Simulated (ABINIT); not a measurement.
# How the form of the self-energy moves the gap of BAs (F-43m), part 3 of 3

How much does the gap of BAs (F-43m) depend on the approximation to the self-energy?

ABINIT 10.8.3.22 (patched build); LDA and many-body steps on it, plane waves. Known limits of the many-body steps: not at the basis limit; exchange with frozen shells missing; no spin-orbit coupling; coarse k mesh.

So far. Step 10 (One-shot Hartree-Fock): Against G0W0 in ABINIT (4×4×4 mesh, 46 bands, screening to 152.4 eV, Godby-Needs plasmon pole), the gap moves by +5.676 eV. Step 12 (G0W0, contour deformation): Against G0W0 in ABINIT (4×4×4 mesh, 46 bands, screening to 152.4 eV, Godby-Needs plasmon pole), the gap moves by −0.016 eV.

### 13. Screening, 4×4×4 mesh, 46 bands, screening to 152.4 eV

This step: RPA screening on LDA, plane waves, norm-conserving pseudopotentials.

run.abi reads:

```
acell 3*1.0 Angstrom
rprim 
  -0.000000000000 2.388500000000 2.388500000000
  2.388500000000 -0.000000000000 2.388500000000
  2.388500000000 2.388500000000 -0.000000000000
ntypat 2
znucl 5 33
natom 2
typat 1 2
xred 
  0.000000000000 0.000000000000 0.000000000000
  0.250000000000 0.250000000000 0.250000000000
pp_dirpath "pseudos"
pseudos "B.upf, As.upf"
ecut 34
ngkpt 4 4 4
nshiftk 1
shiftk 0 0 0
kptopt 1
chksymbreak 0
istwfk *1
occopt 1
irdwfk 1
optdriver 3
nband 46
ecuteps 5.6
inclvkb 2
awtr 1
symchi 1
gwcalctyp 1
nfreqre 0
nfreqim 16
indata_prefix "in"
outdata_prefix "out"
tmpdata_prefix "tmp"
```

Command:

```sh
$ abinit run.abi > log
```

Numbers of over 12 decimals in the logs are rounded to 6 here.

The program printed:

```text
.Version 10.8.3.22 of ABINIT. v10.8.2 released Aug 2026.

 Symmetries : space group F-4 3 m (#216); Bravais cF (face-center cubic)
[... echo of the input left out ...]
== DATASET  1 ==================================================================
-   mpi_nproc: 1, omp_nthreads: -1 (-1 if OMP is not activated)

--- !DatasetInfo
iteration_state: {dtset: 1, }
dimensions: {natom: 2, nkpt: 8, mband: 46, nsppol: 1, nspinor: 1, nspden: 1, mpw: 1807, }
cutoff_energies: {ecut:  34.0, pawecutdg:  -1.0, }
[...]
No. of calculated frequencies >  15, stop printing
 For q-point:  0.000010 0.000020 0.000030
  dielectric constant =  14.1085
  dielectric constant without local fields =  15.4676

  Average fulfillment of the sum rule on Im[epsilon] for q-point    1 :     47.20  [%]
[... wings left out ...]
  q-point number  2        q = ( 0.250000, 0.000000, 0.000000) [r.l.u.]
--------------------------------------------------------------------------------
[... chi0 elements left out ...]
  [... further frequencies ...]

 No. of calculated frequencies >  15, stop printing
  Average fulfillment of the sum rule on Im[epsilon] for q-point    2 :     60.28  [%]

 [... 6 further q-points ...]
```

Wall time 22 s (1 MPI rank of Arm Neoverse V2, shared host); peak memory 0.15 GiB.

This step gave:

- ε∞ with local fields, on this mesh, along the program's q direction: 14.11
- the same without local fields: 15.47
- plasma frequency: 30.18 eV
- plane waves in the screening matrix: 113

### 14. G0W0, analytic continuation

This step: G0W0 on LDA, plane waves, norm-conserving pseudopotentials.

Changes to run.abi since step 13:

```diff
@@ -23,11 +23,18 @@
 irdwfk 1
-optdriver 3
+optdriver 4
 nband 46
+gwcalctyp 1
+ecutsigx 34
+symsigma 1
+nkptgw 2
+kptgw 
+  0.0000000000 0.0000000000 0.0000000000
+  0.5000000000 0.5000000000 0.0000000000
+bdgw 
+  7 12
+  8 11
 ecuteps 5.6
-inclvkb 2
-awtr 1
-symchi 1
-gwcalctyp 1
-nfreqre 0
-nfreqim 16
+irdscr 1
+nomegasi 12
+omegasimax 25 eV
 indata_prefix "in"
```

Command:

```sh
$ abinit run.abi > log
```

The program printed:

```text
.Version 10.8.3.22 of ABINIT. v10.8.2 released Aug 2026.

 Symmetries : space group F-4 3 m (#216); Bravais cF (face-center cubic)
[... echo of the input left out ...]
== DATASET  1 ==================================================================
-   mpi_nproc: 1, omp_nthreads: -1 (-1 if OMP is not activated)

--- !DatasetInfo
iteration_state: {dtset: 1, }
dimensions: {natom: 2, nkpt: 8, mband: 46, nsppol: 1, nspinor: 1, nspden: 1, mpw: 1807, }
cutoff_energies: {ecut:  34.0, pawecutdg:  -1.0, }
[...]
Band     E0 <VxcDFT>   SigX SigC(E0)      Z dSigC/dE  Sig(E)    E-E0       E
[...]
11   0.773 -11.104  -6.492  -3.999   0.747  -0.336 -10.653   0.451   1.224
       11   0.000   0.000   0.000   0.039   0.032   0.057   0.049   0.049   0.049

== END DATASET(S) ==============================================================
================================================================================

 -outvars: echo values of variables after computation  --------
           etotal      0.0000000000E+00
            nband          46
             nkpt           8
          spgroup         216
 [... the other variables as echoed above ...]

 Calculation completed.
```

The job ended after 4.5 s (1 MPI rank; peak memory 0.18 GiB).

This step gave:

```
G0W0 gap on the points computed              : 2.067 eV
starting gap on the mesh                     : 1.352 eV
k of the valence top                         : 0, 0, 0
k of the conduction bottom                   : 0.5, 0.5, 0
least direct G0W0 gap on the computed points : 3.806 eV
```

Against G0W0 in ABINIT (4×4×4 mesh, 46 bands, screening to 152.4 eV, Godby-Needs plasmon pole), the gap moves by −0.220 eV.

### 15. The runs together

Times are wall times on 1 MPI rank of Arm Neoverse V2, shared host, good to a factor of about two. A run's time includes the screening step that it read.

| run | mesh | bands | screening cutoff (eV) | DFT gap (eV) | gap on the mesh (eV) | direct (eV) | ε∞ used | time |
| --- | --- | --- | --- | --- | --- | --- | --- | --- |
| G0W0, Godby-Needs plasmon pole | 4×4×4 | 46 | 152.4 | 1.352 | 2.287 | 4.106 | 14.11 | 15 s |
| G0W0, Hybertsen-Louie plasmon pole | 4×4×4 | 46 | 152.4 | 1.352 | 2.312 | 4.230 | 14.11 | 16 s |
| G0W0, von der Linden-Horsch plasmon pole | 4×4×4 | 46 | 152.4 | 1.352 | 2.290 | 4.212 | 14.11 | 14 s |
| G0W0, Engel-Farid plasmon pole | 4×4×4 | 46 | 152.4 | 1.352 | 2.285 | 4.165 | 14.11 | 14 s |
| one-shot SEX | 4×4×4 | 46 | 152.4 | 1.352 | 1.185 | 3.925 | 14.11 | 13 s |
| one-shot COHSEX | 4×4×4 | 46 | 152.4 | 1.352 | 2.855 | 4.684 | 14.11 | 13 s |
| one-shot Hartree-Fock | 4×4×4 | - | - | 1.352 | 7.963 | 9.719 | - | 1.9 s |
| G0W0, contour deformation | 4×4×4 | 46 | 152.4 | 1.352 | 2.271 | 4.095 | 14.22 | 19 s |
| G0W0, analytic continuation | 4×4×4 | 46 | 152.4 | 1.352 | 2.067 | 3.806 | 14.11 | 27 s |

### 16. What came out

```
G0W0, Godby-Needs plasmon pole           : 2.287 eV
G0W0, Hybertsen-Louie plasmon pole       : 2.312 eV
G0W0, von der Linden-Horsch plasmon pole : 2.290 eV
G0W0, Engel-Farid plasmon pole           : 2.285 eV
one-shot SEX                             : 1.185 eV
one-shot COHSEX                          : 2.855 eV
one-shot Hartree-Fock                    : 7.963 eV
G0W0, contour deformation                : 2.271 eV
G0W0, analytic continuation              : 2.067 eV
known limits                             : not at the basis limit; exchange with frozen shells missing; no spin-orbit coupling; coarse k mesh
```

G0W0, Hybertsen-Louie plasmon pole: +0.025 eV against G0W0, Godby-Needs plasmon pole. G0W0, von der Linden-Horsch plasmon pole: +0.003 eV against G0W0, Godby-Needs plasmon pole. G0W0, Engel-Farid plasmon pole: −0.002 eV against G0W0, Godby-Needs plasmon pole. One-shot SEX: −1.102 eV against G0W0, Godby-Needs plasmon pole. One-shot COHSEX: +0.568 eV against G0W0, Godby-Needs plasmon pole. One-shot Hartree-Fock: +5.676 eV against G0W0, Godby-Needs plasmon pole. G0W0, contour deformation: −0.016 eV against G0W0, Godby-Needs plasmon pole. G0W0, analytic continuation: −0.220 eV against G0W0, Godby-Needs plasmon pole. Bare exchange alone opens the gap to 7.96 eV; against G0W0, correlation takes back 5.68 eV. Static COHSEX lies above G0W0: it lacks the factor Z and overstates the Coulomb hole of the filled states. Against experiment, by G0W0, Godby-Needs plasmon pole: the gap of 2.29 eV lies +0.27 eV from the measured 2.02 eV (indirect, 300 K, 2019); the direct gap of 4.11 eV lies −0.01 eV from the measured 4.12 eV (direct, 300 K, 2019); the gap of 2.29 eV lies +0.47 eV from the measured 1.82 eV (indirect, 300 K, 2019). An exciton line or allowed optical edge lies below the quasiparticle gap by the binding energy; a forbidden edge can push the onset above it. These are gaps on the mesh, at modest bands and cutoff. The calculation has static nuclei and no excitons; a measured gap holds zero-point and thermal motion, which mostly lowers it. Bands and cutoff are finite, so the gap is not at the basis limit. The miss can reach some tenths of an eV and take either sign; the mesh is an error of its own. In the G0W0 runs levels were corrected at 2 k points alone, so a gap called «on the mesh» is the least over those, and an edge elsewhere would be missed. The 4×4×4 mesh is coarse for this cell, which bears on the long-range parts of exchange and screening. The norm-conserving file of at least one element keeps a d shell over frozen s and p shells of the same row. Exchange with those shells is missing from the self-energy, an error of 0.3 to 0.9 eV in cases checked, whose sign depends on which edge lies on those atoms. The many-body steps are scalar-relativistic: spin-orbit coupling is not in them.

[Paths, hosts, dates, memory and timing lines, banners, echoed tables and standing remarks are left out of the program output.]

[Logs are printed without paths, hosts, clocks, repeated set-up lines and the standing remarks that a program may print on its own settings, such as how far it seeks lower states.]

[Runs of the session that timed out or met a known fault of the program may be left out.]

[Hosts, paths, dates, database ids (printed as entryN), source tags and the programs' standing remarks are cut or masked in the printed files.]

[G0W0 gaps are taken among the corrected bands and points alone; a level outside them can change the order at an edge.]

[Where the unnamed code stands beside ABINIT at settings called matched, ABINIT's density can come from a denser mesh and the files from another edition; pairs whose starting gaps differed by over 0.03 eV were left out, so agreement reads better than it is.]
